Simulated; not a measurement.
**Sharvin conductance of CaFeSO (P6_3mc)**

Is CaFeSO (P6_3mc) a good ballistic conductor along one low-index direction?

Method: plane-wave DFT, PBE, PAW files, collinear spin; ballistic transport by layer matching (Landauer), zero bias.

## 1. The structure

The structure is hexagonal, space group P6_3mc (No. 186). Conventional cell: a = 3.768 Å, b = 3.768 Å, c = 11.565 Å, α = 90.00°, β = 90.00°, γ = 120.00°. Nearest to Ca lie 3 O at 2.31 Å and 3 S at 3.03 Å. Nearest to Fe lie 1 O at 1.93 Å and 3 S at 2.39 Å. S has 3 Fe at 2.39 Å and 3 Ca at 3.03 Å nearest. Nearest to O lie 1 Fe at 1.93 Å and 3 Ca at 2.31 Å. Farther neighbours and most contacts between anions are not listed.

Coordinates:

```cif
data_structure
_symmetry_space_group_name_H-M 'P6_3mc'
_symmetry_Int_Tables_number 186
_cell_length_a 3.7682
_cell_length_b 3.7682
_cell_length_c 11.5653
_cell_angle_alpha 90.000
_cell_angle_beta 90.000
_cell_angle_gamma 120.000
_cell_volume 142.22
loop_
_atom_site_label
_atom_site_type_symbol
_atom_site_symmetry_multiplicity
_atom_site_Wyckoff_symbol
_atom_site_fract_x
_atom_site_fract_y
_atom_site_fract_z
_atom_site_occupancy
Ca1 Ca 2 b 0.66667 0.33333 0.29183 1
Fe1 Fe 2 a 0.00000 0.00000 0.55837 1
S1 S 2 b 0.33333 0.66667 0.47369 1
O1 O 2 a 0.00000 0.00000 0.72507 1
```

## 2. The bulk crystal

A single point of the primitive cell comes first: the pressure, the moment and the density of states show where the cell and the Fermi level stand.

The input, input.yaml:

```yaml
crystal:
  lattice:
    - [3.7682241251, 0.0, 0.0]
    - [-1.8841120625, 3.2633778195, 0.0]
    - [0.0, 0.0, 11.565325]
  atoms:
    - { symbol: Ca, position: [0.6666666667, 0.3333333333, 0.291828] }
    - { symbol: Ca, position: [0.3333333333, 0.6666666667, 0.791828] }
    - { symbol: Fe, position: [0.0, 0.0, 0.558365], spin: 3.0 }
    - { symbol: Fe, position: [0.0, 0.0, 0.058365], spin: 3.0 }
    - { symbol: S, position: [0.3333333333, 0.6666666667, 0.473694] }
    - { symbol: S, position: [0.6666666667, 0.3333333333, 0.973694] }
    - { symbol: O, position: [0.0, 0.0, 0.725073] }
    - { symbol: O, position: [0.0, 0.0, 0.225073] }
magnetization:
  spin_polarized: true
hamiltonian:
  xc: pbe
scf:
  occupations: { method: methfessel_paxton, width: 0.1 }
kpoints:
  mp_grid: { grid: [13, 13, 4] }
output:
  dos: { projected: false, e_range: [-8, 6], de: 0.05 }
  forces: true
  stress: true
  write_potential: true
  write_density: true
  volumetric_format: npy
  elf: true
```

Command:

```bash
$ dft run input.yaml --threads 2 --pin off --max-ram 4096MiB --backend cpu --events-out ev --progress --plain --runs-dir out
```

Numbers of over 12 decimals in the logs are rounded to 6 here.

What it wrote:

```text
Engine: dft, aarch64-unknown-linux-gnu
Pseudopotentials: kind: paw
Pseudopotential: Ca, paw, valence charge 10, recommended cutoff 420 eV (normal), Ca.paw
Pseudopotential: Fe, paw, valence charge 16, recommended cutoff 420 eV (normal), Fe.paw
Pseudopotential: S, paw, valence charge 6, recommended cutoff 420 eV (normal), S.paw
Pseudopotential: O, paw, valence charge 6, recommended cutoff 420 eV (normal), O.paw
Functional definition: PBE
  parameter kappa = 0.804
  parameter beta = 0.066725
  exchange = pbe_x(kappa = kappa, mu = beta*pi^2/3)
  correlation = pbe_c(beta = beta)
Crystal: 8 atoms, lattice volume = 142.220 Å³
Basis set: ecut = 420 eV, 2763 PW (Γ), exchange–correlation on 54×54×160 points (8 copies of the dense FFT grid, shifted against one another)
Bands: 50, of which v1, the nominal top of the filled ones, is band 38 counted from 1 (37 counted from 0)
Symmetry: 12 space group operations
Space group: P63mc (ITA 186), of the structure as read, at distance tolerance 5.2e-5 Å
Magnetic group: BNS 186.203 (UNI 1433), of the structure as read, at distance tolerance 5.2e-5 Å
k-points: 63 of 676 (time reversal used)
Non-local potential: Ca, projectors of the file, l = 0: 3, l = 1: 2, l = 2: 2
Non-local potential: Fe, projectors of the file, l = 0: 3, l = 1: 2, l = 2: 3, l = 3: 1
Non-local potential: S, projectors of the file, l = 0: 2, l = 1: 2, l = 2: 2
Non-local potential: O, projectors of the file, l = 0: 2, l = 1: 2, l = 2: 1
PAW form: soft (Blöchl's): semilocal exchange-correlation on the pseudo side does not see the compensation charge
PAW one-centre angular grid: Ca, 110 points (default); XC on 64 Gauss nodes
PAW one-centre angular grid: Fe, 590 points (default); XC on 64 Gauss nodes
PAW one-centre angular grid: S, 110 points (default); XC on 64 Gauss nodes
PAW one-centre angular grid: O, 110 points (default); XC on 64 Gauss nodes
Initial density: superposition of atomic densities (chi_scale 0.1, normalization cell, long waves kept (reshape's long-wave potential 0.14 eV rms))
Starting moments: Σ|m| = 6 μB on 2 of 8 sites
Initial wavefunctions: pseudopotential atomic-orbital guess
Functional: x = pbe(κ = 0.804, μ = 0.219515), c = pbe(β = 0.066725)
SCF iter   1: F=—  HF=-15543.190407 eV  |F-HF|=—  |Δ(HF+E_count)|=         —  Δρ=5.84e-2 (↑5.48e-2 ↓5.84e-2)  dr2=1.14e1  dr2_m=2.20e0  M=8.000 μB ∫|m|=8.009 μB  β_m=0.30  ethr=3.10e-3  ⟨swp⟩=8.8  Hψ=28382  notcnv=0  defer=58
Mixer restart at iter 1: flushing history
preconditioner: auto → Kerker (q_TF=auto, 2.458 Å⁻¹)  [metal: Δε(μ)=0.004 eV  Ē_g=7.825 eV  σ=0.100 eV  W_gap=0.03  n_scr=38 (ndim 8)  ℏωp=20.7 eV  f_vac=0.000  D(μ)=2.89/eV (n_scr^D=6)]
spin=Collinear: Kerker preconditioning applied to the charge; magnetization (m = ρ↑ − ρ↓) channel mixes plain (no charge-response kernel on spin).
SCF iter   2: F=—  HF=-15541.955658 eV  |F-HF|=—  |Δ(HF+E_count)|=    1.23e0  Δρ=3.62e-2 (↑3.32e-2 ↓3.62e-2)  dr2=3.76e0  dr2_m=1.15e0  M=8.000 μB ∫|m|=8.016 μB  β_m=0.49  ethr=3.10e-3  ⟨swp⟩=2.6  Hψ=11195  notcnv=0  defer=685
SCF iter   3: F=—  HF=-15541.527224 eV  |F-HF|=—  |Δ(HF+E_count)|=   4.28e-1  Δρ=1.35e-2 (↑1.35e-2 ↓1.16e-2)  dr2=1.15e0  dr2_m=7.83e-2  M=8.000 μB ∫|m|=8.027 μB  β_m=0.54  ethr=3.10e-3  ⟨swp⟩=3.5  Hψ=10801  notcnv=0  defer=686
SCF iter   4: F=—  HF=-15541.514487 eV  |F-HF|=—  |Δ(HF+E_count)|=   1.27e-2  Δρ=5.54e-3 (↑5.54e-3 ↓5.17e-3)  dr2=2.75e-1  dr2_m=1.41e-2  M=8.000 μB ∫|m|=8.043 μB  β_m=0.74  ethr=1.51e-3  ⟨swp⟩=3.0  Hψ=10760  notcnv=0  defer=697
SCF iter   5: F=—  HF=-15541.495492 eV  |F-HF|=—  |Δ(HF+E_count)|=         —  Δρ=5.18e-3 (↑3.89e-3 ↓5.18e-3)  dr2=1.66e-1  dr2_m=1.66e-3  M=8.000 μB ∫|m|=8.046 μB  β_m=0.74  ethr=3.62e-4  ⟨swp⟩=2.5  Hψ=10293  notcnv=0  defer=698
SCF iter   6: F=—  HF=-15541.470604 eV  |F-HF|=—  |Δ(HF+E_count)|=   2.49e-2  Δρ=1.18e-3 (↑1.05e-3 ↓1.18e-3)  dr2=2.43e-2  dr2_m=1.20e-4  M=8.000 μB ∫|m|=8.051 μB  β_m=0.87  ethr=2.19e-4  ⟨swp⟩=2.3  Hψ=9995  notcnv=0  defer=699
SCF iter   7: F=—  HF=-15541.472275 eV  |F-HF|=—  |Δ(HF+E_count)|=   1.67e-3  Δρ=9.62e-4 (↑4.92e-4 ↓9.62e-4)  dr2=5.13e-3  dr2_m=2.12e-4  M=8.000 μB ∫|m|=8.051 μB  β_m=0.94  ethr=3.20e-5  ⟨swp⟩=2.2  Hψ=9313  notcnv=0  defer=697
SCF iter   8: F=—  HF=-15541.472232 eV  |F-HF|=—  |Δ(HF+E_count)|=   4.32e-5  Δρ=5.79e-4 (↑3.84e-4 ↓5.79e-4)  dr2=1.04e-3  dr2_m=2.24e-5  M=8.000 μB ∫|m|=8.048 μB  β_m=0.97  ethr=6.75e-6  ⟨swp⟩=2.0  Hψ=8618  notcnv=0  defer=697
SCF iter   9: F=—  HF=-15541.472522 eV  |F-HF|=—  |Δ(HF+E_count)|=   2.90e-4  Δρ=1.57e-4 (↑8.29e-5 ↓1.57e-4)  dr2=1.29e-4  dr2_m=4.84e-6  M=8.000 μB ∫|m|=8.048 μB  β_m=0.98  ethr=1.37e-6  ⟨swp⟩=2.1  Hψ=8732  notcnv=0  defer=697
[...]
iteration 11: the input's own smearing fills from here on; a Gaussian of 0.1 eV has filled iterations ahead of it
[...]
SCF 1 converged in 17 iterations: F = -15541.461586 eV  dr2 = 2.25e-8
  greatest PAW one-centre occupation: 1.004 electrons in one spin orbital (limit 2), on the Fe atom at site 3 (counted from 0), in its partial waves of l = 1
Initial density: read from a saved state, or passed on in memory by an earlier SCF of this step, an earlier step, the calling program or the single point that the run made first
Starting moments: Σ|m| = 6 μB on 2 of 8 sites; this step starts from the density that it was given
Initial wavefunctions: those read from a saved state, or passed on in memory by an earlier step or the calling program
[...]
SCF iter   1: F=—  HF=-15541.466628 eV  |F-HF|=—  |Δ(HF+E_count)|=         —  Δρ=1.51e-4 (↑1.06e-6 ↓1.51e-4)  dr2=2.86e-5  dr2_m=7.43e-6  M=8.000 μB ∫|m|=8.050 μB  β_m=0.30  ethr=3.76e-8  ⟨swp⟩=1.0  Hψ=18611  notcnv=0
preconditioner: auto → Kerker (q_TF=auto, 2.458 Å⁻¹)  [metal: Δε(μ)=0.006 eV  Ē_g=12.050 eV  σ=0.067 eV  W_gap=0.05  n_scr=38 (ndim 8)  ℏωp=23.3 eV  f_vac=0.023  D(μ)=4.25/eV (n_scr^D=38)]
spin=Collinear: Kerker preconditioning applied to the charge; magnetization (m = ρ↑ − ρ↓) channel mixes plain (no charge-response kernel on spin).
SCF iter   2: F=-15541.466629 eV  HF=-15541.466628 eV  |F-HF|=1.85e-6  |Δ(HF+E_count)|=   6.81e-7  Δρ=7.95e-5 (↑3.80e-5 ↓7.95e-5)  dr2=3.27e-6  dr2_m=3.55e-6  M=8.000 μB ∫|m|=8.050 μB  ethr=3.76e-8  ⟨swp⟩=2.0  Hψ=11611  notcnv=0
SCF 2 converged in 2 iterations: F = -15541.466629 eV  dr2 = 3.27e-6
Symmetry: 4 space group operations
k-points: 147 of 676 (time reversal used)
iter 1 solved again at ethr=4.25e-9 eV; its pass at ethr=1.32e-6 eV (dr2=3.23e-6 eV) is discarded
SCF iter   1: F=—  HF=-15541.466628 eV  |F-HF|=—  |Δ(HF+E_count)|=         —  Δρ=7.94e-5 (↑3.83e-5 ↓7.94e-5)  dr2=3.20e-6  dr2_m=3.56e-6  M=8.000 μB ∫|m|=8.050 μB  ethr=4.25e-9  ⟨swp⟩=1.0  Hψ=59087  notcnv=0
preconditioner: auto → Kerker (q_TF=auto, 2.458 Å⁻¹)  [metal: Δε(μ)=0.006 eV  Ē_g=12.050 eV  σ=0.067 eV  W_gap=0.05  n_scr=38 (ndim 8)  ℏωp=23.3 eV  f_vac=0.023  D(μ)=4.24/eV (n_scr^D=38)]
spin=Collinear: Kerker preconditioning applied to the charge; magnetization (m = ρ↑ − ρ↓) channel mixes plain (no charge-response kernel on spin).
SCF iter   2: F=—  HF=-15541.466635 eV  |F-HF|=—  |Δ(HF+E_count)|=   7.52e-6  Δρ=5.06e-5 (↑4.65e-5 ↓5.06e-5)  dr2=1.59e-5  dr2_m=4.13e-7  M=8.000 μB ∫|m|=8.050 μB  β_m=0.30  ethr=4.21e-9  ⟨swp⟩=4.5  Hψ=36764  notcnv=0
SCF iter   3: F=—  HF=-15541.466633 eV  |F-HF|=—  |Δ(HF+E_count)|=   1.76e-6  Δρ=2.90e-5 (↑1.65e-5 ↓2.90e-5)  dr2=3.80e-6  dr2_m=2.86e-7  M=8.000 μB ∫|m|=8.050 μB  β_m=0.38  ethr=4.21e-9  ⟨swp⟩=2.0  Hψ=22173  notcnv=0
SCF iter   4: F=—  HF=-15541.466633 eV  |F-HF|=—  |Δ(HF+E_count)|=   1.44e-7  Δρ=1.96e-5 (↑9.84e-6 ↓1.96e-5)  dr2=1.48e-6  dr2_m=1.46e-7  M=8.000 μB ∫|m|=8.050 μB  β_m=0.50  ethr=4.21e-9  ⟨swp⟩=2.2  Hψ=18057  notcnv=0
SCF iter   5: F=—  HF=-15541.466633 eV  |F-HF|=—  |Δ(HF+E_count)|=   1.23e-7  Δρ=1.55e-5 (↑3.77e-6 ↓1.55e-5)  dr2=5.11e-7  dr2_m=6.85e-8  M=8.000 μB ∫|m|=8.050 μB  β_m=0.54  ethr=1.94e-9  ⟨swp⟩=2.0  Hψ=17563  notcnv=0
SCF iter   6: F=—  HF=-15541.466633 eV  |F-HF|=—  |Δ(HF+E_count)|=   4.60e-8  Δρ=5.44e-6 (↑2.44e-6 ↓5.44e-6)  dr2=1.18e-7  dr2_m=5.92e-9  M=8.000 μB ∫|m|=8.050 μB  β_m=0.74  ethr=6.73e-10  ⟨swp⟩=2.0  Hψ=18349  notcnv=0
SCF iter   7: F=-15541.466633 eV  HF=-15541.466633 eV  |F-HF|=3.27e-9  |Δ(HF+E_count)|=   8.99e-9  Δρ=2.05e-6 (↑1.12e-6 ↓2.05e-6)  dr2=2.00e-8  dr2_m=7.76e-10  M=8.000 μB ∫|m|=8.050 μB  ethr=1.32e-10  ⟨swp⟩=2.0  Hψ=27060  notcnv=0
SCF 3 converged in 7 iterations: F = -15541.466633 eV  dr2 = 2.00e-8
this state was not tested for a lower state beside it, because cold or Methfessel-Paxton smearing, or corrected tetrahedra, fill the levels in a way that the test cannot read (fill_not_monotonic; see scf.lower_state_search)
SCF converged after 17 iterations
Magnetization: 8.0000 μB (42.0000 up, 34.0000 down)
Absolute magnetization: 8.0512 μB (∫|ρ↑−ρ↓|, with the PAW one-centre terms)
Spin contamination: 0.0604 ħ² per cell (⟨S²⟩ above its minimum at these occupations)
Per-site moments (μB) at R_I (Å): [(0.011303, 0.952261), (0.011303, 0.952261), (3.059060, 0.795313), (3.059060, 0.795313), (0.169793, 0.984147), (0.169793, 0.984147), (0.158896, 0.795313), (0.158896, 0.795313)]
Free energy (F): -15541.461586 eV
Harris-Foulkes:  -15541.461586 eV  (|F-HF|=7.92e-9)
Internal energy: -15541.463050 eV  (E = F + TS)
E sigma→0 (E₀):  -15541.461952 eV
Entropy (-TS):   0.001464 eV (0.183 meV/atom)
Fermi energy:    8.503986 eV
--- Per-component energies (eV) ---
  E_band       = -1011.909448
  E_kinetic    = 1805.163507
  E_local      = -8815.833231  (includes V_loc(G=0)·N_el)
  E_nonlocal   = 733.773951
  E_hartree    = 3543.107242
  E_xc         = -848.160674
  E_vxc        = -1003.793617  (∫ρ·V_xc dr)
  E_paw        = -5972.771387  (= ΣΔE_a)
  E_vpaw       = -817.437523  (= ΣTr[D̂ρ^β])
  E_aug_tail   = 0.006675  (compensation charges beyond the density's cutoff)
  E_ewald      = -5986.749134
  E_smearing   = 0.001464  (= −TS)
  E_closure    = 0.000000  (closes the sum)
  Σ components = -15541.461586   (vs F -15541.461586, Δ=0.00e0)
--- Forces (eV/Å), atoms counted from 1 ---
  atom   1  Ca    -0.00000000    -0.00000000     0.03688223
  atom   2  Ca     0.00000000     0.00000000     0.03688223
  atom   3  Fe     0.00000000     0.00000000     0.35372619
  atom   4  Fe    -0.00000000    -0.00000000     0.35372619
  atom   5  S      0.00000000     0.00000000     0.27681524
  atom   6  S     -0.00000000    -0.00000000     0.27681524
  atom   7  O     -0.00000000    -0.00000000    -0.66731938
  atom   8  O      0.00000000     0.00000000    -0.66731938
  max |Σ_I F_I| component: 2.09e-4 eV/Å
--- Stress (GPa, compression-positive) ---
       -1.902660       0.000000       0.000000
        0.000000      -1.902660      -0.000000
        0.000000       0.000000      -4.987977
  P = ⅓ Tr σ = -2.9311 GPa (-29.311 kbar)
--- Band table (eV; the first three rows and the last of 126) ---
  k-point 0 ↑: bands = [... 34 lower, 5.8711, 5.8711, 7.1298, 7.8101, 8.0573, 8.0573, 8.2389, 8.2389, ... 8 higher]
  k-point 1 ↑: bands = [... 34 lower, 5.8541, 5.8541, 7.2068, 7.6765, 8.0848, 8.0848, 8.2131, 8.2131, ... 8 higher]
  k-point 2 ↑: bands = [... 34 lower, 5.8148, 5.8148, 7.4162, 7.4162, 8.1499, 8.1499, 8.1499, 8.1499, ... 8 higher]
  k-point 62 ↓: bands = [... 34 lower, 8.8036, 8.8036, 8.9305, 8.9305, 9.3985, 9.3985, 9.5829, 9.5829, ... 8 higher]
```

The job ended after 4.2 min (2 threads of Arm Neoverse V1, shared host; peak memory 1.7 GiB; 8.1 min of CPU time).

The column dr2 measures how far the density is from self-consistency, as an energy; F and HF (Harris–Foulkes) agree once it is small.

This step gave:

* free energy: -15541.4616 eV
* energy at zero smearing: -15541.4620 eV
* Fermi energy: 8.504 eV
* magnetization: 8.000 μB
* absolute magnetization: 8.051 μB
* site moments: 0.01130, 0.01130, 3.059, 3.059, 0.1698, 0.1698, 0.1589, 0.1589 μB
* pressure: -2.931 GPa

The density of states has structure finer than the step of the table below, so its rows give means over 0.25 eV, whole bins alone (the curve runs from -8 to 0.95 eV). Peaks (eV: height): total -5.000: 13.1, -4.700: 15.9, -4.500: 13.6, -3.950: 15.4, -3.500: 13.6, -3.150: 11.1, -2.650: 13.2; up -5.000: 10.3, -4.700: 14.3, -4.600: 10.6, -4.000: 9.04, -3.800: 7.55, -2.750: 9.49, -2.650: 13.2; down -4.400: 7.52, -3.950: 7.92, -3.500: 13.6, -3.150: 9.85, -0.200: 8.35, 0.250: 10.3, 0.400: 6.20.

Cut short of the highest computed levels, where the bands run out. Density of states against energy, zero at the Fermi level; means over each step; values in states/eV a cell:

| energy (eV) | total | up | down |
| --- | --- | --- | --- |
| -6.25 | 0 | 0 | 0 |
| -6.00 | 0.370 | 0.370 | 0 |
| -5.75 | 2.66 | 2.65 | 0.00466 |
| -5.50 | 4.65 | 3.90 | 0.749 |
| -5.25 | 4.86 | 2.55 | 2.31 |
| -5.00 | 9.24 | 6.51 | 2.73 |
| -4.75 | 11.3 | 9.14 | 2.19 |
| -4.50 | 10.1 | 6.89 | 3.21 |
| -4.25 | 6.74 | 2.63 | 4.11 |
| -4.00 | 12.6 | 7.28 | 5.33 |
| -3.75 | 10.6 | 5.95 | 4.68 |
| -3.50 | 10.5 | 0.117 | 10.4 |
| -3.25 | 7.96 | 0.298 | 7.67 |
| -3.00 | 7.08 | 2.59 | 4.48 |
| -2.75 | 8.33 | 8.16 | 0.169 |
| -2.50 | 5.45 | 5.45 | 0 |
| -2.25 | 3.31 | 3.31 | 0 |
| -2.00 | 2.24 | 2.24 | 0 |
| -1.75 | 3.85 | 3.85 | 0 |
| -1.50 | 3.70 | 3.70 | 0 |
| -1.25 | 4.83 | 4.83 | 0 |
| -1.00 | 2.90 | 2.90 | 0 |
| -0.75 | 1.66 | 1.66 | 0 |
| -0.50 | 0.969 | 0.903 | 0.0655 |
| -0.25 | 6.13 | 0.105 | 6.03 |
| 0.00 | 4.40 | 0 | 4.40 |
| 0.25 | 6.31 | 0 | 6.31 |
| 0.50 | 5.14 | 0 | 5.14 |
| 0.75 | 4.00 | 0 | 4.00 |

Spin density in the ac plane at fractional y = 0.000, with atoms of Fe and O within 0.2 Å of it.

Values in e/Å³, 24 rows by 14 columns, each cell a mean:
```
0.1 0.1 0.1 0.0 0.0 0.0 0.0 0.0 0.0 0.0 0.0 0.0 0.1 0.1
0.0 0.0 0.0 0.0 0.0 0.0 0.0 0.0 0.0 0.0 0.0 0.0 0.0 0.0
0.0 0.0 0.0 0.0 0.0 0.0 0.0 0.0 0.0 0.0 0.0 0.0 0.0 0.0
0.0 0.0 0.0 0.0 0.0 0.0 0.0 0.0 0.0 0.0 0.0 0.0 0.0 0.0
0.0 0.0 0.0 0.0 0.0 0.0 0.0 0.0 0.0 0.0 0.0 0.0 0.0 0.0
0.1 0.1 0.0 0.0 0.0 0.0 0.0 0.0 0.0 0.0 0.0 0.0 0.1 0.1
0.2 0.2 0.1 0.0 0.0 0.0 0.0 0.0 0.0 0.0 0.0 0.0 0.1 0.2
0.0 0.0 0.0 0.0 0.0 0.0 0.0 0.0 0.0 0.0 0.0 0.0 0.0 0.0
0.1 0.1 0.1 0.0 0.0 0.0 0.0 0.0 0.0 0.0 0.0 0.0 0.1 0.1
3.0 1.8 0.6 0.1 0.1 0.0 0.0 0.0 0.0 0.0 0.1 0.2 0.8 2.1
6.9 3.9 1.1 0.2 0.1 0.0 0.0 0.0 0.0 0.0 0.1 0.4 1.6 4.7
1.9 1.2 0.4 0.1 0.0 0.0 0.0 0.0 0.0 0.0 0.0 0.2 0.6 1.4
0.1 0.1 0.1 0.0 0.0 0.0 0.0 0.0 0.0 0.0 0.0 0.0 0.1 0.1
0.0 0.0 0.0 0.0 0.0 0.0 0.0 0.0 0.0 0.0 0.0 0.0 0.0 0.0
0.0 0.0 0.0 0.0 0.0 0.0 0.0 0.0 0.0 0.0 0.0 0.0 0.0 0.0
0.0 0.0 0.0 0.0 0.0 0.0 0.0 0.0 0.0 0.0 0.0 0.0 0.0 0.0
0.0 0.0 0.0 0.0 0.0 0.0 0.0 0.0 0.0 0.0 0.0 0.0 0.0 0.0
0.1 0.1 0.0 0.0 0.0 0.0 0.0 0.0 0.0 0.0 0.0 0.0 0.1 0.1
0.2 0.2 0.1 0.0 0.0 0.0 0.0 0.0 0.0 0.0 0.0 0.0 0.1 0.2
0.0 0.0 0.0 0.0 0.0 0.0 0.0 0.0 0.0 0.0 0.0 0.0 0.0 0.0
0.1 0.1 0.1 0.0 0.0 0.0 0.0 0.0 0.0 0.0 0.0 0.0 0.1 0.1
3.0 1.8 0.6 0.1 0.1 0.0 0.0 0.0 0.0 0.0 0.1 0.2 0.8 2.1
6.9 3.9 1.1 0.2 0.1 0.0 0.0 0.0 0.0 0.0 0.1 0.4 1.6 4.7
1.9 1.2 0.4 0.1 0.0 0.0 0.0 0.0 0.0 0.0 0.0 0.2 0.6 1.4
```
Columns run along a (3.8 Å), rows up along c (11.6 Å). Atoms in or near the plane, at fractional coordinates: Fe at (0.00, 0.56), Fe at (0.00, 0.06), O at (0.00, 0.73), O at (0.00, 0.23).

Electrostatic potential energy in the ac plane at fractional y = 0.000, with atoms of Fe and O within 0.2 Å of it. With pseudopotentials it is smooth inside the atoms' cores, unlike the true potential.

Ten even steps from '0' (-45 eV) to '9' (12 eV), each cell a mean:
```
78899999999988
99999999999999
99999999999999
99999998999999
99999888899999
34799988899964
01599999999841
45899999999975
67899999999987
01479999998631
00268999998510
12589999999742
78899999999988
99999999999999
99999999999999
99999998999999
99999888899999
34799988899964
01599999999841
45899999999975
67899999999987
01479999998631
00268999998510
12589999999742
```
Columns run along a (3.8 Å; values clipped at the 3rd and 97th percentile), rows up along c (11.6 Å). Atoms in or near the plane, at fractional coordinates: Fe at (0.00, 0.56), Fe at (0.00, 0.06), O at (0.00, 0.73), O at (0.00, 0.23).

Valence density in the ac plane at fractional y = 0.000, with atoms of Fe and O within 0.2 Å of it. It is the smooth field of the valence electrons, not physical close to the nuclei.

Ten steps, logarithmic in the rise over the least value, from '0' (0 e/Å³) to '9' (29 e/Å³), each cell a mean:
```
11111111111111
00000111100000
00000000000000
00000000000000
21100000000011
55310000001245
66421000001356
54310000000234
32100000000122
87410000000257
98621000001379
76411111111246
11111111111111
00000111100000
00000000000000
00000000000000
21100000000011
55310000001245
66421000001356
54310000000234
32100000000122
87410000000257
98621000001379
76411111111246
```
Columns run along a (3.8 Å), rows up along c (11.6 Å). Atoms in or near the plane, at fractional coordinates: Fe at (0.00, 0.56), Fe at (0.00, 0.06), O at (0.00, 0.73), O at (0.00, 0.23).

The pressure of -2.9 GPa shows that this functional would shrink the cell, by an amount that the stiffness sets; the lattice is kept as given.

[end of part 1 of 3]

[Logs are printed without paths, hosts, clocks, repeated set-up lines and the standing remarks that a program may print on its own settings, such as how far it seeks lower states.]

[Hosts, paths, dates, database ids (printed as entryN), source tags and the programs' standing remarks are cut or masked in the printed files.]
